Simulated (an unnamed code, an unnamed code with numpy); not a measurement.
# C (Diamond): band edges, effective masses and transport, part 2 of 2

Aim: where do the bands of C (Diamond) have their extrema, how heavy are electrons and holes, and what Seebeck coefficient follows?

unnamed code; DFT PBE, scalar-relativistic, plane waves, PAW.

So far, gap on the ground-state mesh (eV): step 2 (a first look on a coarse mesh) 4.14; step 3 (k-mesh 12×12×12, smearing width 0.02 eV) 4.16.

## Step 7: Effective masses

Central differences along 13 directions give the curvature at each extremum. Two step lengths are used, which the caption names.

The input, input.yaml:

```yaml
crystal:
  lattice:
    - [0.0, 1.78337, 1.78337]
    - [1.78337, 0.0, 1.78337]
    - [1.78337, 1.78337, 0.0]
  atoms:
    - { symbol: C, position: [0.5, 0.5, 0.5] }
    - { symbol: C, position: [0.75, 0.75, 0.75] }
kpoints:
  mp_grid: { grid: [12, 12, 12] }
hamiltonian:
  xc: pbe
scf:
  occupations: { method: gaussian, width: 0.01 }
  n_extra_bands: 8
output:
  eigenvalues: true
  eigenstates:
    kpoints:
      - [0.0, 0.362899977, 0.362899977]
      - [0.0, 0.365170635, 0.365170635]
      - [0.002270657, 0.362899977, 0.365170635]
      - [0.002270657, 0.365170635, 0.362899977]
      - [0.001605597, 0.364505574, 0.366111172]
      - [-0.001605597, 0.364505574, 0.362899977]
      - [0.001605597, 0.366111172, 0.364505574]
      - [-0.001605597, 0.362899977, 0.364505574]
      [... 98 more points cut here ...]
checkpoint:
  read: start.run
  write: ck
  compress: false
  write_wavefunctions: false
  write_every: 100000
```

Started as:

```
dft run input.yaml --threads 8 --pin off --max-ram 16384MiB --backend cpu --events-out ev --progress --plain --runs-dir out
```

Numbers of over 12 decimals in the logs are rounded to 6 here.

Log:

```text
[...]
Crystal: 2 atoms, lattice volume = 11.344 Å³
Basis set: ecut = 420 eV, 229 PW (Γ)
Bands: 12, of which v1, the nominal top of the filled ones, is band 4 counted from 1 (3 counted from 0)
Symmetry: 48 space group operations
[...]
k-points: 72 of 1728
[...]
SCF iter   6: F=-501.615582 eV  HF=-501.615582 eV  |F-HF|=5.68e-14  |Δ(HF+E_count)|=  5.68e-14  Δρ=4.89e-10  dr2=5.22e-18  ethr=1.00e-12  ⟨swp⟩=1.0  Hψ=2016  notcnv=0
SCF 1 converged in 6 iterations: F = -501.615582 eV  dr2 = 5.22e-18
[...]
SCF converged after 6 iterations
Free energy (F): -501.615582 eV
[...]
Internal energy: -501.615582 eV  (E = F + TS)
E sigma→0 (E₀):  -501.615582 eV
Fermi energy:    15.396557 eV
[...]
--- Band table (eV; the first three rows and the last of 72) ---
  k-point 0: bands = [-8.1626, 13.3165, 13.3165, 13.3165, 18.9104, 18.9104, 18.9104, 26.5945, ... 4 higher]
  k-point 1: bands = [-7.9703, 12.0887, 12.9927, 12.9927, 19.3331, 19.3331, 19.6249, 26.7612, ... 4 higher]
  k-point 2: bands = [-7.3960, 9.5581, 12.2903, 12.2903, 20.2512, 20.2512, 20.7088, 27.2417, ... 4 higher]
  k-point 71: bands = [1.3396, 1.3396, 4.9892, 4.9892, 23.9396, 23.9396, 25.6201, 25.6201, ... 4 higher]
```

It took 0.3 s on 8 threads of Arm Neoverse V2, shared host; peak memory 0.24 GiB.

This step gave:

```yaml
gap: 4.136 eV
least_direct_gap_at_the_extrema: 5.594 eV
```

Principal masses from central differences at 0.008 and 0.03 1/Å; none where several bands meet, where no mass tensor could be fitted or where the gap at the point is too small for a parabola. Band extrema:

```csv
band,point,k1,k2,k3,valleys in the zone,degeneracy,E - E_VBM (eV),direct gap there (eV),m1 (m_e),m2 (m_e),m3 (m_e),DOS mass of one valley (m_e),conductivity mass (m_e),non-parabolicity (1/eV)
conduction,Γ-X 0.73,0,0.3629,0.3629,6,1,4.136,9.769,0.289,0.289,1.64,0.516,0.399,-
valence,Γ,0,0,0,1,3,0,5.594,-,-,-,-,-,-
```

Cartesian directions of the cell. Directional masses, by row:

```csv
band,point,branch from the edge,offset from the edge (eV),m along 100 (m_e),m along 010 (m_e),m along 001 (m_e),m along 110 (m_e),m along 101 (m_e),m along 011 (m_e),m along 111 (m_e)
conduction,Γ-X 0.73,1,0,1.64,0.289,0.289,0.492,0.492,0.289,0.399
valence,Γ,1,0,0.514,0.514,0.514,2.1,2.1,2.1,0.691
valence,Γ,2,0,0.295,0.295,0.295,0.295,0.295,0.295,0.691
valence,Γ,3,0,0.295,0.295,0.295,0.206,0.206,0.206,0.171
```

Band alignment, in eV, zero at the valence-band maximum:

```csv
,energy (eV)
conduction Γ-X 0.73,4.14
valence Γ,0.00
valence Γ,0.00
valence Γ,0.00
```

The refined gap is 4.136 eV, 24 meV under the value on the ground-state mesh, which misses an extremum. The valence top is threefold here, which spin–orbit coupling would split.

## Step 8: Boltzmann transport at constant relaxation time

Boltzmann transport with one relaxation time: doping only moves the chemical potential, and τ drops out of the Seebeck and Hall coefficients.

This step: DFT PBE, scalar-relativistic, plane waves, PAW (unnamed code with numpy post-processing).

Numbers from this step:

```yaml
hole_density_of_states_mass_at_300_k: 1.02 m_e, all valleys
electron_density_of_states_mass_at_300_k: 1.63 m_e, all valleys; rough where light
gap_used: 4.136 eV
```

Rigid bands, constant relaxation time; rows that the mesh does not resolve are left out; x, y and z agree. Transport, by row, the first 40 of 47 rows:

```csv
T (K),"doping (cm^-3, + holes)",mu - E_VBM (eV),S x (uV/K),sigma/tau x (1/(Ω m s)),kappa_e/tau x (W/(m K s)),S² sigma/tau x (W/(m K² s)),"R_H, B along z (cm³/C)",Lorenz number (1e-8 V²/K²),conductivity mass (m_e),minority/majority carriers,mean S with tau ~ 1/DOS (uV/K)
300,-1.00e21,4.341,-53.1,6.48e19,4.52e14,1.83e11,-0.00534,2.33,0.435,3.10e-75,-34.3
300,-3.00e20,4.226,-105.6,2.00e19,1.29e14,2.23e11,-0.0179,2.15,0.423,9.00e-73,-72.7
300,-3.00e19,4.126,-270.1,2.08e18,1.19e13,1.52e11,-0.179,1.91,0.406,4.20e-70,-225.1
300,-1.00e19,4.095,-361.7,6.97e17,3.92e12,9.12e10,-0.536,1.88,0.404,4.20e-69,-315.4
300,-3.00e18,4.062,-464.4,2.09e17,1.17e12,4.52e10,-1.79,1.87,0.404,4.90e-68,-417.5
300,-1.00e18,4.034,-558.7,6.98e16,3.90e11,2.18e10,-5.35,1.86,0.404,4.50e-67,-511.7
300,-1.00e17,3.974,-757,6.98e15,3.90e10,4.00e9,-53.5,1.86,0.403,4.50e-65,-709.9
300,1.00e17,0.1437,712,6.42e15,4.37e10,3.26e9,68.2,2.27,0.439,4.50e-65,629
300,1.00e18,0.0839,514.1,6.42e16,4.37e11,1.70e10,6.82,2.27,0.439,4.40e-67,431
300,3.00e18,0.0549,420.5,1.93e17,1.31e12,3.41e10,2.27,2.27,0.439,4.80e-68,337
300,1.00e19,0.0215,320.5,6.41e17,4.39e12,6.59e10,0.68,2.28,0.439,4.00e-69,236.2
300,3.00e19,-0.0128,236.2,1.91e18,1.31e13,1.07e11,0.226,2.29,0.443,3.50e-70,151.2
300,1.00e20,-0.0596,160.2,6.16e18,4.08e13,1.58e11,0.0671,2.21,0.458,1.70e-71,90.1
300,3.00e20,-0.1207,97.6,1.80e19,1.12e14,1.71e11,0.0212,2.09,0.47,5.40e-73,75.8
300,1.00e21,-0.2605,40.6,5.85e19,4.13e14,9.67e10,0.00548,2.35,0.482,7.30e-76,27
600,-1.00e21,4.331,-99.5,6.44e19,8.30e14,6.38e11,-0.00532,2.15,0.438,3.90e-38,-68.4
600,-3.00e20,4.201,-176.8,1.97e19,2.36e14,6.16e11,-0.0178,2,0.429,1.60e-36,-134.7
600,-1.00e20,4.124,-261.5,6.65e18,7.67e13,4.55e11,-0.0536,1.92,0.424,2.10e-35,-214.6
600,-3.00e19,4.054,-361.4,2.01e18,2.27e13,2.62e11,-0.179,1.89,0.421,2.70e-34,-312.6
600,-1.00e19,3.995,-455,6.70e17,7.56e12,1.39e11,-0.536,1.88,0.421,2.60e-33,-405.6
600,-3.00e18,3.932,-558.3,2.01e17,2.26e12,6.27e10,-1.79,1.88,0.42,2.90e-32,-508.7
600,-1.00e18,3.875,-652.9,6.71e16,7.54e11,2.86e10,-5.36,1.87,0.42,2.60e-31,-603.2
600,-1.00e17,3.756,-851.2,6.71e15,7.54e10,4.86e9,-53.6,1.87,0.42,2.60e-29,-801.6
600,1.00e17,0.3531,825.3,6.11e15,6.97e10,4.16e9,64.2,1.9,0.461,2.60e-29,752.2
600,1.00e18,0.2339,627,6.11e16,6.97e11,2.40e10,6.42,1.9,0.461,2.60e-31,554
600,3.00e18,0.1768,532.6,1.83e17,2.09e12,5.20e10,2.14,1.9,0.461,2.90e-32,460
600,1.00e19,0.1134,429.7,6.10e17,6.95e12,1.13e11,0.641,1.9,0.462,2.60e-33,358.2
600,3.00e19,0.0536,337.3,1.83e18,2.07e13,2.08e11,0.213,1.89,0.463,2.70e-34,269.2
600,1.00e20,-0.0187,239.9,6.03e18,6.80e13,3.47e11,0.0629,1.88,0.467,2.00e-35,183.4
600,3.00e20,-0.1018,156.6,1.79e19,2.04e14,4.38e11,0.0202,1.9,0.473,1.30e-36,121.9
600,1.00e21,-0.2536,77.9,5.79e19,7.48e14,3.51e11,0.00551,2.15,0.487,2.10e-38,54.5
900,-1.00e21,4.312,-136.7,6.37e19,1.16e15,1.19e12,-0.00528,2.03,0.443,1.40e-25,-98.1
900,-3.00e20,4.162,-224.5,1.94e19,3.36e14,9.80e11,-0.0177,1.92,0.435,3.10e-24,-178.7
900,-1.00e20,4.06,-313.7,6.53e18,1.10e14,6.43e11,-0.0533,1.88,0.432,3.50e-23,-265
900,-3.00e19,3.961,-415.4,1.96e18,3.29e13,3.39e11,-0.178,1.86,0.43,4.20e-22,-365.6
900,-1.00e19,3.874,-509.5,6.55e17,1.10e13,1.70e11,-0.534,1.86,0.43,3.80e-21,-459.3
900,-3.00e18,3.78,-613,1.97e17,3.28e12,7.39e10,-1.78,1.85,0.43,4.30e-20,-562.7
900,-1.00e18,3.695,-707.6,6.56e16,1.09e12,3.28e10,-5.34,1.85,0.43,3.90e-19,-657.3
900,-1.00e17,3.516,-906,6.56e15,1.09e11,5.38e9,-53.4,1.85,0.43,3.90e-17,-855.7
900,1.00e17,0.5852,878.4,5.96e15,9.49e10,4.60e9,61,1.77,0.473,3.90e-17,821.3
```

Mean of the diagonal. Seebeck coefficient against p-type doping:

```csv
p-type doping (cm^-3),300 K (μV/K),600 K (μV/K),900 K (μV/K)
1.0e17,712,825,878
1.0e18,514,627,680
3.0e18,420,533,586
1.0e19,320,430,482
3.0e19,236,337,388
1.0e20,160,240,287
3.0e20,97.6,157,198
1.0e21,40.6,77.9,111
```

Density of states against energy, zero at the valence-band maximum; read off at these points:

```csv
energy (eV),density of states (states/eV/cell)
-1.46,0.243
-1.40,0.205
-1.20,0.186
-1.00,0.160
-0.80,0.127
-0.60,0.112
-0.40,0.0865
-0.20,0.0595
0.00,0.004
0.20,0
0.40,0
0.60,0
0.80,0
1.00,0
1.20,0
1.40,0
1.60,0
1.80,0
2.00,0
2.20,0
2.40,0
2.60,0
2.80,0
3.00,0
3.20,0
3.40,0
3.60,0
3.80,0
4.00,0
4.20,0.0450
4.40,0.0985
4.60,0.140
4.80,0.198
5.00,0.249
5.20,0.301
5.40,0.347
5.60,0.407
```

Settings: bands on 24×24×24 points, 2526 star functions (5 a point), sums on 120×120×120; no shift of the gap.

The thermal density-of-states mass of electrons, 1.6 mₑ, agrees with 1.7 mₑ from the curvature and the valley count.

## Step 9: Outcome

```json
{
  "gap": "4.136 eV, indirect",
  "valence-band maximum": "Γ",
  "conduction-band minimum": "Γ–X at 0.73",
  "electron masses (mₑ)": "0.289, 0.289, 1.64",
  "electron valleys": "6",
  "hole masses along [100], from the top branch down (mₑ)": "0.514, 0.295, 0.295",
  "hole masses along [111], from the top branch down (mₑ)": "0.691, 0.691, 0.171",
  "Seebeck coefficient at 300 K, n-type 1e19 cm⁻³ (x, y, z)": "-362, -362, -362 µV/K",
  "Seebeck coefficient at 300 K, p-type 1e19 cm⁻³ (x, y, z)": "320, 320, 320 µV/K"
}
```

**Reading.** C (Diamond) has an indirect gap of 4.14 eV at this level, from Γ to Γ–X at 0.73, with conductivity masses of 0.40 mₑ (from the curvature) for electrons and 0.44 mₑ (thermal average) for holes. The conduction valley is strongly anisotropic: its heaviest mass is 5.7 times its lightest. The valence top is 3-fold degenerate, so holes have several branches whose masses depend on direction. Between 1e17 and 1e18 cm⁻³ the Seebeck coefficient of holes falls by 198 µV/K, the (k/e) ln 10 = 198 µV/K a decade of a non-degenerate gas. At 300 K and 1e18 cm⁻³ the holes give a Lorenz number of 2.27e-8 V²/K², against 1.86e-8 for one parabolic band: non-parabolic or further bands raise it, and so does an edge that the interpolation resolves poorly, so the value is rough. Semilocal functionals usually give gaps that are too small, and light masses that are too light along with them. The cell is held at the given size, where this functional leaves a pressure of 1.8 GPa; gaps, masses and elastic constants belong to that cell. Without spin–orbit coupling the valence top is threefold; the coupling would split off one band and change the heavy-hole masses.

[Launcher and loader lines and one remark on files are left out of these logs.]

[Logs are printed without paths, hosts, clocks, repeated set-up lines and the standing remarks that a program may print on its own settings, such as how far it seeks lower states.]

[Hosts, paths, dates, database ids (printed as entryN), source tags and the programs' standing remarks are cut or masked in the printed files.]
